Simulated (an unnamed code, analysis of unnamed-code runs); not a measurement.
# Na2WO4 (Fd-3m), H turning about O: does the barrier depend on the cell? (q = +1)

Aim: the barrier of one jump in Na2WO4 (Fd-3m) (H turning about O, charge +1) in cells of several sizes and samplings, and what each costs. The smallest model is a cell of 56 host atoms with 1 H put in.

Main program and level: unnamed code; plane-wave PAW DFT, PBEsol; nudged elastic band between two relaxed defect structures at fixed charge in a uniform background.

### 1. The structure

The cell holds 57 atoms: 16 Na, 8 W, 32 O and 1 H. Its edges and angles: a = 9.109 Å, b = 9.109 Å, c = 9.109 Å, α = 90.0°, β = 90.0°, γ = 90.0°. It derives from Na2WO4 (space group Fd-3m). Nearest the centre at fractional (0.425, 0.425, 0.464): O53 at 0.78 Å, W24 at 1.13 Å, H57 at 1.40 Å, O47 at 2.28 Å, O42 at 2.32 Å, O52 at 2.51 Å, O29 at 2.78 Å, Na5 at 2.99 Å. The cell carries charge +1.

The cell's shortest repeat is 9.1 Å.

### 2. The band in the smallest cell

In each cell both ends are relaxed first and a climbing-image band joins them. Strain fields of neighbouring copies, and their charges if any, can act otherwise on the top of the path than on its ends, so the barrier may drift with size.

qp1_c56k1.neb/input.yaml

```yaml
crystal:
  lattice:
    - [9.10910604, 0.0, 0.0]
    - [0.0, 9.10910604, 0.0]
    - [0.0, 0.0, 9.10910604]
  atoms:
    - { symbol: Na, position: [0.09624021, 0.37484975, 0.34886444] }
    - { symbol: Na, position: [0.12744824, 0.87567385, 0.87323271] }
    - { symbol: Na, position: [0.63098378, 0.3765948, 0.87999463] }
    - { symbol: Na, position: [0.62766896, 0.8800542, 0.37467036] }
    - { symbol: Na, position: [0.37350495, 0.11373836, 0.37171669] }
    - { symbol: Na, position: [0.37862149, 0.62922325, 0.88303889] }
    - { symbol: Na, position: [0.8757661, 0.12625292, 0.87478955] }
    - { symbol: Na, position: [0.87714017, 0.6321987, 0.37434431] }
    - { symbol: Na, position: [0.37263062, 0.37257117, 0.12015104] }
    - { symbol: Na, position: [0.3808773, 0.87908867, 0.62905416] }
    - { symbol: Na, position: [0.88348449, 0.37821903, 0.62382268] }
    - { symbol: Na, position: [0.87674209, 0.87681643, 0.12362875] }
    - { symbol: Na, position: [0.12614523, 0.12156587, 0.1207401] }
    - { symbol: Na, position: [0.12570265, 0.63313172, 0.62265447] }
    - { symbol: Na, position: [0.63411347, 0.1237091, 0.6269204] }
    - { symbol: Na, position: [0.62840532, 0.62791484, 0.12155564] }
    - { symbol: W, position: [0.2593631, 0.24939863, 0.74714962] }
    - { symbol: W, position: [0.25133775, 0.7465533, 0.25133527] }
    - { symbol: W, position: [0.74374999, 0.25335536, 0.25116545] }
    - { symbol: W, position: [0.7549165, 0.75242196, 0.74996094] }
    - { symbol: W, position: [0.00365611, 0.00446643, 0.4972782] }
    - { symbol: W, position: [0.00288323, 0.5004383, -0.00629398] }
    - { symbol: W, position: [0.50207458, 0.00110153, 0.00134293] }
    - { symbol: W, position: [0.50592088, 0.50673752, 0.50893878] }
    - { symbol: O, position: [0.37565903, 0.13445649, 0.6413516] }
    - { symbol: O, position: [0.36562456, 0.63125894, 0.1410796] }
    - { symbol: O, position: [0.8606854, 0.1427966, 0.13916361] }
    - { symbol: O, position: [0.86690647, 0.63848631, 0.63561938] }
    - { symbol: O, position: [0.16549854, 0.36502649, 0.61300945] }
    - { symbol: O, position: [0.13995419, 0.86050862, 0.13701586] }
    - { symbol: O, position: [0.6286965, 0.36675667, 0.13977885] }
    - { symbol: O, position: [0.6415852, 0.86440816, 0.63553116] }
    - { symbol: O, position: [0.13769824, 0.14254735, 0.85602553] }
    - { symbol: O, position: [0.13800469, 0.6323653, 0.36433324] }
    - { symbol: O, position: [0.63048207, 0.14148426, 0.36591909] }
    - { symbol: O, position: [0.64139605, 0.63934254, 0.86305716] }
    - { symbol: O, position: [0.36949053, 0.36343463, 0.86080289] }
    - { symbol: O, position: [0.36499476, 0.85760231, 0.36623571] }
    - { symbol: O, position: [0.85237072, 0.36979197, 0.36561854] }
    - { symbol: O, position: [0.86825958, 0.86616147, 0.86277282] }
    - { symbol: O, position: [0.38749089, 0.11451701, 0.11362314] }
    - { symbol: O, position: [0.40178002, 0.62166814, 0.62356892] }
    - { symbol: O, position: [0.89229157, 0.11911988, 0.6109923] }
    - { symbol: O, position: [0.89098288, 0.61145046, 0.1104136] }
    - { symbol: O, position: [0.11636782, 0.38415422, 0.1036988] }
    - { symbol: O, position: [0.11822554, 0.89210573, 0.61002592] }
    - { symbol: O, position: [0.62027973, 0.39528133, 0.6180363] }
    - { symbol: O, position: [0.614764, 0.8878315, 0.11529316] }
    - { symbol: O, position: [0.11606485, 0.1182797, 0.38291476] }
    - { symbol: O, position: [0.11734113, 0.61268851, 0.88052537] }
    - { symbol: O, position: [0.61542416, 0.11446783, 0.88836036] }
    - { symbol: O, position: [0.61212056, 0.61194212, 0.38612056] }
    - { symbol: O, position: [0.36553384, 0.3857483, 0.41555284] }
    - { symbol: O, position: [0.38836605, 0.88819287, 0.88827907] }
    - { symbol: O, position: [0.88994978, 0.38757875, 0.87988446] }
    - { symbol: O, position: [0.88908566, 0.89103507, 0.38553125] }
    - { symbol: H, position: [0.28300348, 0.37385499, 0.49645185] }
total_charge: 1
basis:
  ecutwfc: 420
  xc_grid: 2
hamiltonian:
  xc: pbesol
kpoints:
  mp_grid: { grid: [1, 1, 1] }
scf:
  occupations: { method: fixed }
  max_iter: 150
output:
  forces: true
neb:
  images: 3
  f_tol: 0.04
  climbing: true
  initial_path: idpp
  max_iterations: 45
  order_check: false
  final_atoms:
    - { symbol: Na, position: [0.12433409, 0.37167883, 0.36907738] }
    - { symbol: Na, position: [0.12786595, 0.87579165, 0.87326255] }
[... 2 atom lines left out ...]
    - { symbol: Na, position: [0.35303873, 0.09517937, 0.37124177] }
[... 3 atom lines left out ...]
    - { symbol: Na, position: [0.37582562, 0.37253633, 0.11021121] }
[... 14 atom lines left out ...]
    - { symbol: W, position: [0.51313584, 0.50500245, 0.50323582] }
    - { symbol: O, position: [0.36851092, 0.13706691, 0.62881586] }
[... 3 atom lines left out ...]
    - { symbol: O, position: [0.14523216, 0.36468762, 0.62777147] }
[... 5 atom lines left out ...]
    - { symbol: O, position: [0.61710832, 0.1646086, 0.36166465] }
[... 6 atom lines left out ...]
    - { symbol: O, position: [0.3903661, 0.61125271, 0.60847787] }
[... 4 atom lines left out ...]
    - { symbol: O, position: [0.62776102, 0.40082042, 0.61812789] }
[... 4 atom lines left out ...]
    - { symbol: O, position: [0.6222812, 0.61927842, 0.39173944] }
    - { symbol: O, position: [0.41969282, 0.36458257, 0.38234067] }
[... 3 atom lines left out ...]
    - { symbol: H, position: [0.50063671, 0.28194409, 0.37053246] }
```

On the command line:

```bash
> dft run input.yaml --threads 32 --pin off --max-ram 84787MiB --backend cuda --events-out ev --progress --plain --runs-dir out --max-vram 78GiB
```

Numbers of over 12 decimals in the logs are rounded to 6 here.

The log of the run:

```text
[... repeated set-up lines and file paths are left out, and long positions are rounded to six places ...]
Warning: neb: disabling space-group detection — the band's intermediate images generally break the endpoint symmetry, so no spatial operation reduces the k-mesh or symmetrises the density, except that a semilocal band can use its path's symmetry ahead of [...]
Engine: dft, aarch64-unknown-linux-gnu
Pseudopotentials: kind: paw
Pseudopotential: Na, paw, valence charge 9, recommended cutoff 420 eV (normal), Na.paw
Pseudopotential: W, paw, valence charge 14, recommended cutoff 420 eV (normal), W.paw
Pseudopotential: O, paw, valence charge 6, recommended cutoff 420 eV (normal), O.paw
Pseudopotential: H, paw, valence charge 1, recommended cutoff 420 eV (normal), H.paw
Functional definition: PBEsol
  exchange = pbesol_x
  correlation = pbesol_c
parallel-image band execution: 3 concurrent image workers
NEB image 0
[...]
Crystal: 57 atoms, lattice volume = 755.835 Å³
Basis set: ecut = 420 eV, 14771 PW (Γ), exchange–correlation on 128×128×128 points (8 copies of the dense FFT grid, shifted against one another)
Bands: 281, of which v1, the nominal top of the filled ones, is band 224 counted from 1 (223 counted from 0)
Symmetry: 1 space group operations
k-points: 1
Non-local potential: Na, projectors of the file, l = 0: 3, l = 1: 2, l = 2: 1
Non-local potential: W, projectors of the file, l = 0: 3, l = 1: 2, l = 2: 2, l = 3: 1
Non-local potential: O, projectors of the file, l = 0: 2, l = 1: 2, l = 2: 1
Non-local potential: H, projectors of the file, l = 0: 2, l = 1: 1
PAW form: soft (Blöchl's): semilocal exchange-correlation on the pseudo side does not see the compensation charge
PAW frozen core: Na, regenerated for the run's functional, and the local potential with it (the file was generated under x = pbe(κ = 0.804, μ = 0.219515), c = pbe(β = 0.066725))
PAW frozen core: W, regenerated for the run's functional, and the local potential with it (the file was generated under x = pbe(κ = 0.804, μ = 0.219515), c = pbe(β = 0.066725))
PAW frozen core: O, regenerated for the run's functional, and the local potential with it (the file was generated under x = pbe(κ = 0.804, μ = 0.219515), c = pbe(β = 0.066725))
PAW one-centre angular grid: Na, 110 points (default); XC on 64 Gauss nodes
PAW one-centre angular grid: W, 590 points (default); XC on 64 Gauss nodes
PAW one-centre angular grid: O, 110 points (default); XC on 64 Gauss nodes
PAW one-centre angular grid: H, 110 points (default); XC on 64 Gauss nodes
Initial density: superposition of atomic densities (neutral atoms scaled as one to the charged cell's electrons: chi_scale 0, normalization atom), corrected by the library's trained network
Initial wavefunctions: pseudopotential atomic-orbital guess
[...]
SCF 1 converged in 10 iterations: F = -123675.304510 eV  dr2 = 7.49e-8
[...]
SCF 2 converged in 10 iterations: F = -123675.304507 eV  dr2 = 7.01e-8
[...]
SCF 4 converged in 11 iterations: F = -123674.412493 eV  dr2 = 5.68e-8
[...]
SCF 6 converged in 10 iterations: F = -123675.124980 eV  dr2 = 2.98e-8
[...]
SCF 8 converged in 11 iterations: F = -123675.059276 eV  dr2 = 8.32e-9
[...]
SCF 10 converged in 10 iterations: F = -123675.164139 eV  dr2 = 9.83e-8
[...]
SCF 12 converged in 8 iterations: F = -123675.183447 eV  dr2 = 9.77e-8
[...]
SCF 14 converged in 9 iterations: F = -123675.064445 eV  dr2 = 8.25e-8
[...]
SCF 22 converged in 8 iterations: F = -123675.277030 eV  dr2 = 8.27e-8
[...]
SCF 24 converged in 8 iterations: F = -123675.190263 eV  dr2 = 7.00e-8
[...]
SCF 26 converged in 8 iterations: F = -123675.054257 eV  dr2 = 5.28e-8
[...]
SCF 28 converged in 8 iterations: F = -123675.287988 eV  dr2 = 3.80e-8
[...]
SCF converged after 8 iterations
[...]
- [0.0, 9.10910604, 0.0]
    - [0.0, 0.0, 9.10910604]
  atoms:
    - { symbol: Na, position: [0.116853, 0.370351, 0.369510] }
    - { symbol: Na, position: [0.129101, 0.874997, 0.872405] }
    - { symbol: Na, position: [0.632371, 0.378762, 0.880119] }
    - { symbol: Na, position: [0.632130, 0.884550, 0.374084] }
    - { symbol: Na, position: [0.359408, 0.085317, 0.352791] }
    - { symbol: Na, position: [0.379265, 0.628375, 0.877368] }
    - { symbol: Na, position: [0.878309, 0.126774, 0.872490] }
    - { symbol: Na, position: [0.883075, 0.628472, 0.373696] }
[...]
- { symbol: Na, position: [0.121308, 0.125687, 0.115840] }
    - { symbol: Na, position: [0.127142, 0.630298, 0.624347] }
    - { symbol: Na, position: [0.632403, 0.123706, 0.626615] }
    - { symbol: Na, position: [0.629976, 0.630304, 0.121441] }
    - { symbol: W, position: [0.257473, 0.253988, 0.737938] }
    - { symbol: W, position: [0.254005, 0.740142, 0.248320] }
    - { symbol: W, position: [0.743008, 0.253999, 0.252161] }
    - { symbol: W, position: [0.756325, 0.754655, 0.750472] }
    - { symbol: W, position: [0.002054, 0.002291, 0.495876] }
    - { symbol: W, position: [0.003788, 0.499570, -0.001408] }
    - { symbol: W, position: [0.501694, 0.002211, -0.003994] }
    - { symbol: W, position: [0.512581, 0.516229, 0.507143] }
    - { symbol: O, position: [0.372474, 0.149578, 0.614905] }
    - { symbol: O, position: [0.368219, 0.626594, 0.136353] }
    - { symbol: O, position: [0.855493, 0.137961, 0.141522] }
    - { symbol: O, position: [0.868483, 0.641079, 0.636486] }
    - { symbol: O, position: [0.143009, 0.369887, 0.629464] }
    - { symbol: O, position: [0.144018, 0.859797, 0.138418] }
    - { symbol: O, position: [0.634635, 0.369914, 0.137607] }
    - { symbol: O, position: [0.641971, 0.865972, 0.636147] }
[...]
- { symbol: O, position: [0.401359, 0.378053, 0.396164] }
    - { symbol: O, position: [0.389995, 0.887942, 0.882514] }
    - { symbol: O, position: [0.890584, 0.386055, 0.885484] }
    - { symbol: O, position: [0.888415, 0.888104, 0.384237] }
    - { symbol: H, position: [0.442329, 0.285170, 0.436630] }
```

It took 8.8 s on 1 × NVIDIA GB200 with 32 threads of Arm Neoverse V2, shared host; peak memory 1.4 GiB.

Images along the path:

| image | path (Å) | energy (eV) | H57: x, y, z (Å) |
| --- | --- | --- | --- |
| 0 | 0.000 | 0.0000 | 2.578, 3.405, 4.522 |
| 1 | 0.786 | 0.1140 | 2.973, 2.906, 4.405 |
| 2 | 1.573 | 0.0165 | 3.531, 2.580, 4.449 |
| 3 | 2.360 | 0.2499 | 4.029, 2.598, 3.977 |
| 4 | 3.325 | 0.0000 | 4.560, 2.568, 3.375 |

### 3. The series

The other cells are run alike, on 1 × NVIDIA GB200 with 32 threads of Arm Neoverse V2, shared host.

| host atoms | shortest repeat (Å) | k-points | forward (eV) | backward (eV) | hop length (Å) | iterations | time of the band | peak memory (GiB) |
| --- | --- | --- | --- | --- | --- | --- | --- | --- |
| 56 | 9.1 | the zone centre alone | 0.250 | 0.250 | 2.44 | 9 | 9 s | 1.4 |
| 56 | 9.1 | one point at (¼, ¼, ¼) | 0.249 | 0.249 | 2.43 | 9 | 8 s | 1.7 |
| 112 | 12.9 | one point at (¼, ¼, ¼) | 0.263 | 0.263 | 2.45 | 9 | 19 s | 3.0 |

Energies along each band (eV from the start):

| host atoms | k-points | energies |
| --- | --- | --- |
| 56 | the zone centre alone | 0.000, 0.114, 0.017, 0.250, 0.000 |
| 56 | one point at (¼, ¼, ¼) | 0.000, 0.111, 0.017, 0.249, 0.000 |
| 112 | one point at (¼, ¼, ¼) | 0.000, 0.122, 0.016, 0.263, -0.001 |

### 4. Outcome

- barrier, 56 atoms, the zone centre alone: 0.250 eV
- barrier, 56 atoms, one point at (¼, ¼, ¼): 0.249 eV
- barrier, 112 atoms, one point at (¼, ¼, ¼): 0.263 eV

What this shows: The largest cell gives a barrier of 0.26 eV and the first set-up 0.25 eV; over the series the values spread by 0.01 eV. The last two differ by 0.014 eV, but the values don't run one way, so that doesn't show that the series has settled. From 56 atoms on it stays within 0.05 eV of the last value, at 47 % of the last band's time. One k-point samples cells of unlike shape differently, so the spread mixes size with sampling. No image-charge correction is applied. The order of the top as a saddle was not checked for all atoms, so a bent path could be lower. Keep in mind: one k-point off the zone centre stands for the whole zone; spin–orbit coupling, which can matter with heavy atoms, is left out.

[Logs are printed without paths, hosts, clocks, repeated set-up lines and the standing remarks that a program may print on its own settings, such as how far it seeks lower states.]

[Hosts, paths, dates, database ids (printed as entryN), source tags and the programs' standing remarks are cut or masked in the printed files.]
